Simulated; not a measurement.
# AgI (F-43m): phonon inputs changed, part 3 of 3

Aim: a phonon run on AgI (F-43m) at the usual settings, then tests of other inputs against it.

DFT LDA, scalar-relativistic, plane waves, norm-conserving pseudopotentials.

So far, highest frequency on the path or at a solved wavevector (cm⁻¹): step 4 (test: Gaussian smearing 0.01 eV) 139.

The database entry behind the starting cell differs from later determinations by our own check (about 0.3 % short), so it need not match the best structure at ambient conditions.

## Step 6: Test: response accuracy low

The change under test: response accuracy low. The key sets when the response loops end. Against the base run the input also has a 2×2×2 q mesh and no Raman tensors.

input.yaml reads:

```yaml
crystal:
  lattice:
    - [0.0, 3.1714841931, 3.1714841931]
    - [3.1714841931, 0.0, 3.1714841931]
    - [3.1714841931, 3.1714841931, 0.0]
  atoms:
    - { symbol: Ag, position: [0.0, 0.0, 0.0] }
    - { symbol: I, position: [0.25, 0.25, 0.25] }
kpoints:
  mp_grid: { grid: [12, 12, 12] }
hamiltonian:
  xc: lda
  pseudopotentials: { kind: nc }
scf:
  occupations: { method: fixed }
output:
  eigenvalues: true
phonons:
  method: dfpt
  dielectric: true
  rigid_motions: translations
  qmesh: [2, 2, 2]
  temperatures: { t_max: 1000, t_step: 50 }
  qpath:
    path:
      - [[0.0, 0.0, 0.0], [-0.5, -0.5, 0.0], [-0.375, -0.375, 0.25]]
      - [[-0.375, 0.0, 0.375], [0.0, 0.0, 0.0], [0.0, 0.0, 0.5], [-0.5, -0.25, 0.25], [-0.5, -0.5, 0.0]]
    npoints: 10
  response_accuracy: low
```

The run is started by

```bash
$ dft run input.yaml --threads 4 --pin off --max-ram 10240MiB --backend cpu --events-out ev --progress --plain --runs-dir out
```

Output:

```text
[...]
Crystal: 2 atoms, lattice volume = 63.800 Å³
Basis set: ecut = 1170.089609 eV, 5817 PW (Γ), exchange–correlation on 108×108×108 points (8 copies of the dense FFT grid, shifted against one another)
Bands: 17, of which v1, the nominal top of the filled ones, is band 13 counted from 1 (12 counted from 0)
Symmetry: 24 space group operations
k-points: 280 of 1728 (irreducible under 4 space group operations, time reversal used)
[...]
SCF iter   1: F=—  HF=-4572.033361 eV  |F-HF|=—  |Δ(HF+E_count)|=         —  Δρ=2.40e-2  dr2=4.48e-1  ethr=3.10e-3  ⟨swp⟩=5.9  Hψ=22015  notcnv=0  defer=505
[...]
SCF iter   8: F=-4571.885978 eV  HF=-4571.885978 eV  |F-HF|=5.46e-12  |Δ(HF+E_count)|=   8.05e-9  Δρ=3.20e-7  dr2=1.58e-11  ethr=1.00e-12  ⟨swp⟩=9.9  Hψ=39160  notcnv=0
SCF 1 converged in 8 iterations: F = -4571.885978 eV  dr2 = 1.58e-11
[...]
Bands: 14, of which v1, the nominal top of the filled ones, is band 13 counted from 1 (12 counted from 0)
k-points: 182 of 1728 (irreducible under 6 space group operations, time reversal used)
[...]
Eigensolver: Dense (182 Hₖ)
SCF iter   1: F=—  HF=-4571.881015 eV  |F-HF|=—  |Δ(HF+E_count)|=         —  Δρ=7.07e-5  dr2=4.80e-7  ethr=1.00e-1
[...]
SCF iter   3: F=-4571.881015 eV  HF=-4571.881015 eV  |F-HF|=1.66e-8  |Δ(HF+E_count)|=   1.83e-7  Δρ=6.26e-6  dr2=1.93e-8  ethr=4.13e-10
SCF 1 converged in 3 iterations: F = -4571.881015 eV  dr2 = 1.93e-8
[...]
SCF converged after 8 iterations
Free energy (F): -4571.885978 eV
[...]
Internal energy: -4571.885978 eV  (E = F + TS)
E sigma→0 (E₀):  -4571.885978 eV
Fermi energy:    6.317392 eV
[...]
--- Band table (eV; the first three rows and the last of 280) ---
  k-point 0: bands = [... 9 lower, 2.8799, 6.3174, 6.3174, 6.3174, 7.3720, 11.8521, 11.8521, 11.8521]
  k-point 1: bands = [... 9 lower, 2.8773, 5.8717, 6.2574, 6.2574, 7.7751, 11.7160, 11.9436, 11.9436]
  k-point 2: bands = [... 9 lower, 2.8730, 5.1271, 6.0983, 6.0983, 8.3500, 11.5966, 12.1599, 12.1599]
  k-point 279: bands = [... 9 lower, 3.1251, 3.2627, 3.8046, 4.4423, 11.1286, 11.3031, 12.5423, 13.1413]
[...]
ASR residual: 2.441e-4 → 0.000e0 eV/Å²; symmetrization residual: 2.449e-6 eV/Å²
  ASR residual per site (eV/Å²): 2.44e-4 2.11e-4
  Γ frequencies (cm⁻¹): 0.00 0.00 0.00 117.33 117.33 117.33
  ε∞ (high-frequency dielectric tensor):
        5.936798    -0.000000    -0.000000
       -0.000000     5.936798     0.000000
       -0.000000     0.000000     5.936798
  ε⁰ (static dielectric tensor: ions relaxed, cell fixed):
        7.271156    -0.000000    -0.000000
       -0.000000     7.271156     0.000000
       -0.000000     0.000000     7.271156
  ε⁰ − ε∞ (ionic part):
        1.334358    -0.000000     0.000000
       -0.000000     1.334358    -0.000000
        0.000000    -0.000000     1.334358
[...]
Born effective charges Z* (e; rows j = field, columns β = displacement):
    site 0:
         1.17842    0.00000    0.00000
        -0.00000    1.17842    0.00000
        -0.00000    0.00000    1.17842
    site 1:
        -1.17842   -0.00000   -0.00000
         0.00000   -1.17842   -0.00000
         0.00000   -0.00000   -1.17842
  Z* charge neutrality: 1.302e-4 e pre-enforcement
  solved inside a basis spanned on kpoints, on 12×12×12 k-points, its susceptibility summed on 16×16×16: ε∞ is read to err by 1.6e-2, Z* by 2.0e-2 e (field_mesh: kpoints solves on kpoints); Z* is corrected for what the basis lacks
  optical modes at Γ without the LO–TO term, one row a degenerate level:
      ω (cm⁻¹)  modes    IR ((D/Å)²/amu)
        117.33      3             1.6484
  optical modes at Γ + LO–TO along q̂ = [1.0000, 0.0000, 0.0000]:
      ω (cm⁻¹)  modes    IR ((D/Å)²/amu)
        117.33      2             1.0989
        129.85      1             0.5495
  optical modes at Γ + LO–TO along q̂ = [0.0000, 1.0000, 0.0000]:
      ω (cm⁻¹)  modes    IR ((D/Å)²/amu)
        117.33      2             1.0989
        129.85      1             0.5495
  optical modes at Γ + LO–TO along q̂ = [0.0000, 0.0000, 1.0000]:
      ω (cm⁻¹)  modes    IR ((D/Å)²/amu)
        117.33      2             1.0989
        129.85      1             0.5495
--- Phonons (arbitrary-q DFPT): 3 irreducible q on the 2×2×2 mesh ---
[...]
interpolated dispersion: 63 rows × 6 modes
[...]
```

Wall time 2 min (4 threads of AMD EPYC 9R45 (Zen 5), shared host); peak memory 4.8 GiB; 7.6 min of CPU time.

This step gave:

| Property | Result |
| --- | --- |
| sum-rule residual before enforcement | 2.44e-4 eV/Å² |
| lowest mode on the q mesh (acoustic modes at Γ apart) | 20.62 cm⁻¹ |
| vibrational entropy at 300 K | 52.42 J/(mol atoms K) |

Frequencies (cm⁻¹) solved at each irreducible wavevector; negative means imaginary. Frequencies by wavevector, by row:

| q in reciprocal lattice units | star | mode 1 | mode 2 | mode 3 | mode 4 | mode 5 | mode 6 |
| --- | --- | --- | --- | --- | --- | --- | --- |
| 0 0 0 | 1 | 0 | 0 | 0 | 117.3 | 117.3 | 117.3 |
| 0 0 -0.5 | 4 | 20.6 | 20.6 | 83.6 | 125.4 | 125.4 | 133.3 |
| 0 -0.5 -0.5 | 3 | 26.8 | 26.8 | 99 | 121.2 | 133.7 | 133.7 |

Without the LO-TO term. Patterns of degenerate modes are one choice out of their space. Modes at Γ, with each element's share of the kinetic energy:

| mode | frequency (cm⁻¹) | symmetry | Ag % | I % |
| --- | --- | --- | --- | --- |
| 1 | 0.0 | acoustic | 46 | 54 |
| 2 | 0.0 | acoustic | 46 | 54 |
| 3 | 0.0 | acoustic | 46 | 54 |
| 4 | 117.3 | T2 | 54 | 46 |
| 5 | 117.3 | T2 | 54 | 46 |
| 6 | 117.3 | T2 | 54 | 46 |

With response accuracy low the modes at Γ move by less than 0.1 cm⁻¹.

## Step 7: Outcome

* highest optical mode at the zone centre (no LO-TO term), base: 117 cm⁻¹
* lowest optical zone-centre mode, base: 117 cm⁻¹
* highest optical mode at the zone centre (no LO-TO term), Gaussian smearing 0.01 eV: 117 cm⁻¹
* lowest optical zone-centre mode, Gaussian smearing 0.01 eV: 117 cm⁻¹
* highest optical mode at the zone centre (no LO-TO term), Gaussian smearing 0.3 eV: 117 cm⁻¹
* lowest optical zone-centre mode, Gaussian smearing 0.3 eV: 117 cm⁻¹
* highest optical mode at the zone centre (no LO-TO term), response accuracy low: 117 cm⁻¹
* lowest optical zone-centre mode, response accuracy low: 117 cm⁻¹

**Reading.** With a path without a q mesh the run was refused at the start: a path without a q mesh. With Gaussian smearing 0.01 eV the modes at Γ move by less than 0.1 cm⁻¹. The gap is many times the width, so the smearing changes the occupations by next to nothing. With Gaussian smearing 0.3 eV the modes at Γ move by less than 0.1 cm⁻¹. With response accuracy low the modes at Γ move by less than 0.1 cm⁻¹. Spin-orbit coupling is left out, which can matter for the heavy elements here. These are harmonic frequencies at zero temperature: anharmonic shifts, linewidths and thermal expansion are left out.

[Logs are printed without paths, hosts, clocks, repeated set-up lines and the standing remarks that a program may print on its own settings, such as how far it seeks lower states.]

[Hosts, paths, dates, database ids (printed as entryN), source tags and the programs' standing remarks are cut or masked in the printed files.]
